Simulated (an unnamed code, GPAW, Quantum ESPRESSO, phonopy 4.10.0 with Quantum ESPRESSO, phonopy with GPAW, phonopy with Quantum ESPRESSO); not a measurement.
# BeSe (F-43m): bases and programs for finite displacements

Wanted: supercells of BeSe (F-43m) of one size, with several sources of forces.

Program: Quantum ESPRESSO 7.5. Level of theory: DFT LDA, scalar-relativistic, plane waves, PseudoDojo norm-conserving pseudopotentials (first level). Results are calculated unless marked as measured.

The database entry behind the starting cell differs from later determinations by our own check (about 1.3 % short), so it need not match the best structure at ambient conditions.

### Step 1. The structure

It takes space group F-43m (No. 216, cubic). The conventional cell has a = 5.070 Å, b = 5.070 Å, c = 5.070 Å, α = 90.00°, β = 90.00°, γ = 90.00°. Be has 4 Se at 2.20 Å nearest. Nearest to Se lie 4 Be at 2.20 Å. Farther neighbours and most contacts between anions are not listed.

### Step 2. A first look

A cheap run with smearing and empty bands tells whether the crystal has a gap, which sets the smearing width and the k meshes later on.

This step: DFT LDA, scalar-relativistic, plane waves, PAW; PAW set soft_1 (unnamed code).

input.yaml reads:

```yaml
crystal:
  lattice:
    - [-2.535, 0.0, 2.535]
    - [0.0, 2.535, 2.535]
    - [-2.535, 2.535, 0.0]
  atoms:
    - { symbol: Be, position: [0.0, 0.0, 0.0] }
    - { symbol: Se, position: [0.25, 0.25, 0.25] }
kpoints:
  mp_grid: { grid: [6, 6, 6] }
hamiltonian:
  xc: lda
  pseudopotentials: { kind: paw, paw: { folder: soft_1 }, xc_functional: pbe }
scf:
  occupations: { method: gaussian, width: 0.1 }
output:
  forces: true
  stress: true
  eigenvalues: true
```

On the command line:

```
$ dft run input.yaml --threads 4 --pin off --max-ram 9216MiB --backend cpu --events-out ev --progress --plain --runs-dir out
```

Numbers of over 12 decimals in the logs are rounded to 6 here.

The program printed:

```text
Engine: dft, x86_64-unknown-linux-gnu
Pseudopotentials: kind: paw
Pseudopotential: Be, paw, valence charge 2, recommended cutoff 420 eV (normal), soft_1/Be.paw
Pseudopotential: Se, paw, valence charge 16, recommended cutoff 420 eV (normal), soft_1/Se.paw
Functional definition: SPW92
  exchange = slater_x
  correlation = pw_c
Crystal: 2 atoms, lattice volume = 32.581 Å³
Basis set: ecut = 420 eV, 609 PW (Γ)
Bands: 13, of which v1, the nominal top of the filled ones, is band 9 counted from 1 (8 counted from 0)
Symmetry: 24 space group operations
Space group: F-43m (ITA 216), of the structure as read, at distance tolerance 3.2e-5 Å
k-points: 16 of 216 (time reversal used)
Non-local potential: Be, projectors of the file, l = 0: 2, l = 1: 2, l = 2: 1
Non-local potential: Se, projectors of the file, l = 0: 2, l = 1: 2, l = 2: 3, l = 3: 1
[...]
E_ewald      = -1765.714693
  E_core_change = 2.247647  (= ΣΔE_core)
  E_smearing   = -0.000000  (= −TS)
  E_closure    = 0.000000  (closes the sum)
  Σ components = -5473.137382   (vs F -5473.137382, Δ=0.00e0)
--- Forces (eV/Å), atoms counted from 1 ---
  atom   1  Be    -0.00000000    -0.00000000     0.00000000
  atom   2  Se    -0.00000000     0.00000000    -0.00000000
  max |Σ_I F_I| component: 7.17e-17 eV/Å
--- Stress (GPa, compression-positive) ---
        0.613390      -0.000000       0.000000
        0.000000       0.613390       0.000000
        0.000000       0.000000       0.613390
  P = ⅓ Tr σ = 0.6134 GPa (6.134 kbar)
--- Band table (eV; the first three rows and the last of 16) ---
  k-point 0: bands = [... 5 lower, -7.1269, 6.9977, 6.9977, 6.9977, 11.4834, 11.9476, 11.9476, 11.9476]
  k-point 1: bands = [... 5 lower, -6.8428, 4.8808, 6.6275, 6.6275, 11.5655, 12.5320, 12.5320, 14.0307]
  k-point 2: bands = [... 5 lower, -6.1445, 2.1792, 6.0749, 6.0749, 11.4619, 12.9913, 12.9913, 16.4980]
  k-point 15: bands = [... 5 lower, -5.1636, 2.1284, 3.3663, 3.6167, 11.4796, 12.9140, 16.0034, 16.8114]
[key lines of the parts left out:]
SCF converged after 7 iterations
Free energy (F): -5473.137382 eV
Fermi energy:    8.190655 eV
```

Elapsed: 0.38 s, on 4 threads of Intel Xeon at 2.60GHz (Ice Lake), shared host; peak memory 0.31 GiB.

Numbers from this step:

```yaml
pressure: 0.6134 GPa
gap_on_the_k_mesh: 2.386 eV
volume_per_atom: 16.29 Å³
```

A gap of 2.4 eV opens on this mesh, so the crystal is taken as an insulator; the start stands at 0.61 GPa.

### Step 3. Relaxing the cell, Quantum ESPRESSO LDA

A level has its own equilibrium cell, which is sought here; levels that aren't relaxed below take the first one's cell. Plane waves with PseudoDojo NC potentials: the basis doesn't move with the atoms and converges with the cutoff.

This step: DFT LDA, scalar-relativistic, plane waves, PseudoDojo norm-conserving pseudopotentials (Quantum ESPRESSO 7.5).

relax.py reads:

```python
import os
import numpy as np
from ase.io import read, write
from ase.calculators.espresso import Espresso, EspressoProfile
from ase.constraints import FixSymmetry
from ase.optimize import BFGS
from ase.filters import FrechetCellFilter

def calculator(label):
    return Espresso(profile=EspressoProfile(command='mpirun -n 4 pw.x -nk 4', pseudo_dir=os.path.abspath('pseudo')), directory=label,
                    pseudopotentials={'Be': 'Be.upf', 'Se': 'Se.upf'}, kpts=(8, 8, 8),
                    input_data=dict(ecutwfc=92.0, ecutrho=368.0, occupations='smearing', smearing='gaussian', degauss=0.002, conv_thr=1e-10,
                                    mixing_beta=0.7, electron_maxstep=200, tprnfor=True, tstress=True))

atoms = read('POSCAR')
atoms.set_constraint(FixSymmetry(atoms, symprec=1e-3))
atoms.calc = calculator('relax')
opt = BFGS(FrechetCellFilter(atoms), trajectory='relax.traj')
if not opt.run(fmax=0.002, steps=80):
    raise RuntimeError('relaxation not converged')
print('cell', atoms.cell.cellpar().round(4), 'volume per atom', round(atoms.get_volume() / len(atoms), 4))
```

POSCAR reads:

```
Be Se
 1.0000000000000000
    -2.5350000000000001    0.0000000000000000    2.5350000000000001
     0.0000000000000000    2.5350000000000001    2.5350000000000001
    -2.5350000000000001    2.5350000000000001    0.0000000000000000
 Be  Se 
   1   1
Direct
 -0.0000000000000000  0.0000000000000000 -0.0000000000000000
  0.2500000000000000  0.2500000000000000  0.2500000000000000
```

On the command line:

```
$ python relax.py
```

The program printed:

```text
[clock times left out]
Step          Energy          fmax
BFGS:    0    -3675.496422        0.060337
BFGS:    1    -3675.496567        0.049093
BFGS:    2    -3675.496856        0.000241
cell [ 3.5933  3.5933  3.5933 60.     60.     60.    ] volume per atom 16.4039
```

Step by step:

```tsv
step	energy less that of the first step (eV)	volume (Å³)
1	0.0000	32.58
2	-0.0001	32.62
3	-0.0004	32.81
```

```tsv
conventional cell, symmetrised	before	after	change
a (Å)	5.070	5.082	+0.2 %
b (Å)	5.070	5.082	+0.2 %
c (Å)	5.070	5.082	+0.2 %
volume (Å³/atom)	16.29	16.40	+0.7 %
```

Final coordinates:

```
Be Se
1.0
    -2.54087    0.00000    2.54087
     0.00000    2.54087    2.54087
    -2.54087    2.54087    0.00000
Be Se
1 1
Direct
  0.00000 0.00000 0.00000
  0.25000 0.25000 0.25000
```

Worked out from the results:

```yaml
volume_per_atom: 16.40 Å³
```

The cutoff is raised for this step, since the stress converges more slowly than the forces and a low one would shrink the cell.

### Step 4. Forces on displaced supercells, Quantum ESPRESSO LDA (own cell)

Moving one atom of a 2×2×2 supercell by 0.01 Å and reading all forces gives a row of force constants; symmetry keeps the number of cells small.

forces.py reads:

```python
import os
import numpy as np
from ase.io import read, write
from ase.calculators.espresso import Espresso, EspressoProfile
from glob import glob

def calculator(label):
    return Espresso(profile=EspressoProfile(command='mpirun -n 4 pw.x -nk 4', pseudo_dir=os.path.abspath('pseudo')), directory=label,
                    pseudopotentials={'Be': 'Be.upf', 'Se': 'Se.upf'}, kpts=(4, 4, 4),
                    input_data=dict(ecutwfc=78.0, ecutrho=312.0, occupations='smearing', smearing='gaussian', degauss=0.002, conv_thr=1e-10,
                                    mixing_beta=0.7, electron_maxstep=200, tprnfor=True, tstress=False))

forces = []
for name in sorted(glob('POSCAR-*')):
    atoms = read(name, format='vasp')
    atoms.calc = calculator(name.replace('POSCAR', 'disp'))
    forces.append(atoms.get_forces())
    print(name, 'energy', round(atoms.get_potential_energy(), 6), 'eV  largest force', round(float(abs(forces[-1]).max()), 5), 'eV/A', flush=True)
np.save('forces.npy', np.array(forces))
```

POSCAR reads:

```
Be Se
 1.0000000000000000
    -2.5408694000000001    0.0000000000000000    2.5408693999999987
     0.0000000000000000    2.5408693999999992    2.5408693999999992
    -2.5408694000000001    2.5408693999999996    0.0000000000000000
 Be  Se 
   1   1
Direct
 -0.0000000000000000  0.0000000000000000 -0.0000000000000000
  0.2500000000000000  0.2500000000000000  0.2500000000000000
```

displace.py reads:

```python
import phonopy
from phonopy.interface.calculator import read_crystal_structure, write_supercells_with_displacements

cell, info = read_crystal_structure('POSCAR', interface_mode='vasp')
ph = phonopy.Phonopy(cell, supercell_matrix=[2, 2, 2], primitive_matrix='P')
ph.generate_displacements(distance=0.01)
write_supercells_with_displacements('vasp', ph.supercell, ph.supercells_with_displacements)
ph.save('phonopy_disp.yaml')
print(len(ph.supercells_with_displacements), 'displaced supercells of', len(ph.supercell), 'atoms')
```

On the command line:

```
$ python displace.py
$ python forces.py
```

The program printed:

```text
POSCAR-001 energy -29403.916775 eV  largest force 0.06314 eV/A
POSCAR-002 energy -29403.916678 eV  largest force 0.07682 eV/A
```

The largest force components lie between 0.063 and 0.077 eV/Å.

### Step 5. From forces to phonons, Quantum ESPRESSO LDA (own cell)

Forces over shifts give the constants, symmetry fills in the rest, and the drift of the forces is removed so that the acoustic modes vanish at Γ. Only wavevectors that fit the supercell are exact.

phonons.py reads:

```python
import numpy as np
import phonopy

ph = phonopy.load('phonopy_disp.yaml', produce_fc=False, is_nac=False)
f = np.load('forces.npy')
ph.forces = f - f.mean(axis=1, keepdims=True)
ph.produce_force_constants()
ph.symmetrize_force_constants()
ph.run_mesh([2, 2, 2], is_gamma_center=True)
for q, w, x in zip(ph.mesh.qpoints, ph.mesh.weights, ph.mesh.frequencies):
    print('q', np.round(q, 4), 'weight', w, 'THz', np.round(x, 3))
ph.run_mesh([15, 15, 15], is_gamma_center=True)
ph.run_thermal_properties(temperatures=[100, 300], cutoff_frequency=0.05)
for t, F, S, C in zip(*ph.thermal_properties.thermal_properties):
    print(f'T {t:.0f} K  F {F:.3f} kJ/mol  S {S:.3f} J/K/mol  Cv {C:.3f} J/K/mol')
```

On the command line:

```
$ python phonons.py
```

The program printed:

```text
q [0. 0. 0.] weight 1 THz [-0.    -0.     0.    15.693 15.693 15.693]
q [-0.5  0.   0. ] weight 4 THz [ 2.976  2.976  6.665 15.346 15.346 17.414]
q [-0.5 -0.5  0. ] weight 3 THz [ 4.183  4.183  6.702 14.425 14.425 18.677]
T 100 K  F 11.704 kJ/mol  S 12.450 J/K/mol  Cv 18.149 J/K/mol
T 300 K  F 5.944 kJ/mol  S 43.432 J/K/mol  Cv 38.775 J/K/mol
```

Worked out from the results:

- share of modes beyond 3i cm⁻¹ on the dense interpolated mesh: 0
- mean frequency: 338.4 cm⁻¹
- Debye temperature (second moment): 728 K
- logarithmic mean frequency: 269.6 cm⁻¹
- lowest frequency on the path: 0 cm⁻¹
- highest optical zone-centre mode (no LO-TO term): 523.5 cm⁻¹
- lowest optical zone-centre mode: 523.5 cm⁻¹
- lowest mode on the q mesh (acoustic ones at the zone centre apart): 99.27 cm⁻¹
- zero-point energy per atom: 62.93 meV
- heat capacity at 300 K: 19.39 J/(mol atoms K)
- vibrational entropy at 300 K: 21.73 J/(mol atoms K)

No LO-TO term; unit eigenvectors of the mass-weighted matrix. Modes at Γ, with each element's share of the kinetic energy:

```tsv
mode	frequency (cm⁻¹)	symmetry	Be %	Se %
1	0.0	T2	10	90
2	0.0	T2	10	90
3	0.0	T2	10	90
4	523.5	T2	90	10
5	523.5	T2	90	10
6	523.5	T2	90	10
```

Displacements in mode 5 (523.5 cm⁻¹), the largest set to 1:
```
Be1  0.00 -0.03  1.00
Se2  0.00  0.00 -0.11
```

Frequencies (cm⁻¹) at each irreducible wavevector; negative means imaginary. Frequencies by wavevector:

```tsv
q (fractions)	star	mode 1	mode 2	mode 3	mode 4	mode 5	mode 6
0 0 0	1	0	0	0	523.5	523.5	523.5
-0.5 0 0	4	99.27	99.27	222.3	511.9	511.9	580.9
-0.5 -0.5 0	3	139.5	139.5	223.6	481.2	481.2	623
```

Phonopy, no LO-TO term. The phonon branches at the labelled points (cm⁻¹):

```tsv
point	branch 1	branch 2	branch 3	branch 4	branch 5	branch 6
Γ	0	0	0	524	524	524
halfway	96	96	164	506	506	576
X	140	140	224	481	481	623
halfway	137	152	220	484	491	614
U	129	174	211	491	514	589
jump to K	129	174	211	491	514	589
halfway	78	117	171	517	520	556
Γ	0	0	0	524	524	524
halfway	69	69	159	518	518	552
L	99	99	222	512	512	581
halfway	118	151	214	500	534	567
W	157	163	207	484	551	561
halfway	149	150	217	482	504	604
X	140	140	224	481	481	623
```

The phonon branches as a text plot (rows in cm⁻¹):

```
    610 |        ********                                    ****
    584 |      **        ***                   ******       *
    558 |    **             ******          ***      *******
    532 |****             ******* **********         ***    *
    506 |   ******      ***********         ***********      **
    480 |         ********                             **********
    454 |
    428 |
    402 |
    376 |
    350 |
    324 |
    299 |
    273 |
    247 |
    221 |         ********                      ********    *****
    195 |       **        ******              **        ****
    169 |      *        ******  *           **         ******
    143 |     *    *******    ** *         *         *****  *****
    117 |    *  ***       ****  * *       *        ****
     91 |   * **              ** * *     *   *******
     65 |  * *                  *****   *  **
     39 | ***                      ****  **
     13 |**                          ****
         Γ           X  U|K            Γ         L        W     X
```

The phonon density of states has structure finer than the step of the table below, so its rows give means over 25 cm⁻¹, whole bins alone (the curve runs from -10 to 651 cm⁻¹). Peaks (cm⁻¹: height): Be 513.8: 0.0505, 572.0: 0.0287; Se 127.2: 0.0244, 210.3: 0.0371, 513.8: 0.00446.

Phonopy on the run's constants, 19x19x19 mesh, Gaussian sigma 4.7 cm-1. Table of phonon density of states by wavenumber; means over each step; values in 1/cm⁻¹/cell:

```tsv
wavenumber (cm⁻¹)	Be	Se
25	7.8e-5	6.9e-4
50	2.9e-4	0.00267
75	7.3e-4	0.00720
100	0.00172	0.0185
125	0.00196	0.0238
150	0.00121	0.0187
175	5.1e-4	0.0113
200	2.2e-4	0.0210
225	4.3e-5	0.00944
250	0	1.1e-6
275	0	0
300	0	0
325	0	0
350	0	0
375	0	0
400	0	0
425	0	0
450	0	0
475	0.00561	4.7e-4
500	0.0339	0.00295
525	0.0317	0.00239
550	0.0125	4.6e-4
575	0.0219	4.3e-4
600	0.00653	7.4e-5
625	0.00111	3.4e-6
```

Harmonic thermodynamic functions per atom, summed by phonopy over a mesh off the zone centre; melting is ignored. Thermodynamic functions:

```tsv
T (K)	F_vib (meV/atom)	S (J/mol-atom/K)	C_V (J/mol-atom/K)
0	62.93	0	0
50	62.69	1.719	4.02
100	60.64	6.236	9.078
200	49.72	14.63	15.5
300	30.77	21.73	19.39
400	5.1	27.62	21.44
500	-26.15	32.54	22.57
600	-62.1	36.72	23.24
700	-102.1	40.34	23.67
800	-145.6	43.52	23.95
900	-192.2	46.35	24.16
1000	-241.5	48.9	24.3
```

The lowest mode on the 2×2×2 mesh, acoustic ones at Γ apart, lies at 99 cm⁻¹.

### Step 6. The level's own cell, GPAW LDA

A level has its own equilibrium cell, which is sought here; levels that aren't relaxed below take the first one's cell. Plane waves don't move with the atoms and converge with the cutoff; the PAW setups add fixed atomic parts.

This step: DFT LDA, scalar-relativistic, plane waves, GPAW PAW setups (GPAW 26.7.0).

relax.py reads:

```python
import os
import numpy as np
from ase.io import read, write
from gpaw import GPAW, PW, FermiDirac
from ase.constraints import FixSymmetry
from ase.optimize import BFGS
from ase.filters import FrechetCellFilter

def calculator(label):
    return GPAW(mode=PW(850), xc='LDA', kpts={'size': (8, 8, 8), 'gamma': True}, occupations=FermiDirac(0.01),
                convergence={'forces': 1e-4, 'density': 1e-7}, maxiter=200, txt=label + '.txt')

atoms = read('POSCAR')
atoms.set_constraint(FixSymmetry(atoms, symprec=1e-3))
atoms.calc = calculator('relax')
opt = BFGS(FrechetCellFilter(atoms), trajectory='relax.traj')
if not opt.run(fmax=0.002, steps=80):
    raise RuntimeError('relaxation not converged')
print('cell', atoms.cell.cellpar().round(4), 'volume per atom', round(atoms.get_volume() / len(atoms), 4))
```

POSCAR is that of step 4.

On the command line:

```
$ mpirun -n 4 gpaw python relax.py
```

The program printed:

```text
[clock times left out]
Step          Energy          fmax
BFGS:    0       -9.996921        0.048068
BFGS:    1       -9.997011        0.039065
BFGS:    2       -9.997196        0.000215
cell [ 3.5999  3.5999  3.5999 60.     60.     60.    ] volume per atom 16.4944
cell [ 3.5999  3.5999  3.5999 60.     60.     60.    ] volume per atom 16.4944
cell [ 3.5999  3.5999  3.5999 60.     60.     60.    ] volume per atom 16.4944
cell [ 3.5999  3.5999  3.5999 60.     60.     60.    ] volume per atom 16.4944
```

Relaxation path:

```tsv
step	energy less that of the first step (eV)	volume (Å³)
1	0.0000	32.81
2	-0.0001	32.84
3	-0.0003	32.99
```

```tsv
conventional cell, symmetrised	before	after	change
a (Å)	5.082	5.091	+0.2 %
b (Å)	5.082	5.091	+0.2 %
c (Å)	5.082	5.091	+0.2 %
volume (Å³/atom)	16.40	16.49	+0.6 %
```

The relaxed structure:

```xyz
2
Lattice="-2.5455 0.0000 2.5455 0.0000 2.5455 2.5455 -2.5455 2.5455 0.0000" Properties=species:S:1:pos:R:3 pbc="T T T"
Be    0.0000    0.0000    0.0000
Se   -1.2728    1.2728    1.2728
```

Worked out from the results:

```
volume per atom : 16.49 Å³
```

Its volume is 0.6 % above that of the first level. The cutoff is raised for this step, since the stress converges more slowly than the forces and a low one would shrink the cell.

### Step 7. Displaced cells, GPAW LDA (own cell)

forces.py reads:

```python
import os
import numpy as np
from ase.io import read, write
from gpaw import GPAW, PW, FermiDirac
from glob import glob
from ase.parallel import parprint, world

def calculator(label):
    return GPAW(mode=PW(650), xc='LDA', kpts={'size': (4, 4, 4), 'gamma': True}, occupations=FermiDirac(0.01),
                convergence={'forces': 1e-4, 'density': 1e-7}, maxiter=200, txt=label + '.txt')

forces = []
for name in sorted(glob('POSCAR-*')):
    atoms = read(name, format='vasp')
    atoms.calc = calculator(name.replace('POSCAR', 'disp'))
    forces.append(atoms.get_forces())
    parprint(name, 'energy', round(atoms.get_potential_energy(), 6), 'eV  largest force', round(float(abs(forces[-1]).max()), 5), 'eV/A', flush=True)
if world.rank == 0:
    np.save('forces.npy', np.array(forces))
```

POSCAR reads:

```
Be Se
 1.0000000000000000
    -2.5455315999999995    0.0000000000000000    2.5455315999999999
     0.0000000000000000    2.5455315999999986    2.5455315999999995
    -2.5455315999999999    2.5455315999999986    0.0000000000000000
 Be  Se 
   1   1
Direct
  0.0000000000000000  0.0000000000000000  0.0000000000000000
  0.2499999999999999  0.2500000000000000  0.2500000000000000
```

displace.py is that of step 4.

On the command line:

```
$ python displace.py
$ mpirun -n 4 gpaw python forces.py
```

The program printed:

```text
POSCAR-001 energy -79.968553 eV  largest force 0.0628 eV/A
POSCAR-002 energy -79.968456 eV  largest force 0.07656 eV/A
```

Numbers from this step:

```
net force left over, by displaced cell : 0, 0 eV/Å
```

The largest force components lie between 0.063 and 0.077 eV/Å. The forces are taken at 650 eV, well under the cutoff of the relaxation, so they carry a larger basis error.

(Continued in part 2 of 2.)

[Host names and launcher messages were left out of these logs when they were recorded.]

[Logs are printed without paths, hosts, clocks, repeated set-up lines and the standing remarks that a program may print on its own settings, such as how far it seeks lower states.]

[Hosts, paths, dates, database ids (printed as entryN), source tags and the programs' standing remarks are cut or masked in the printed files.]
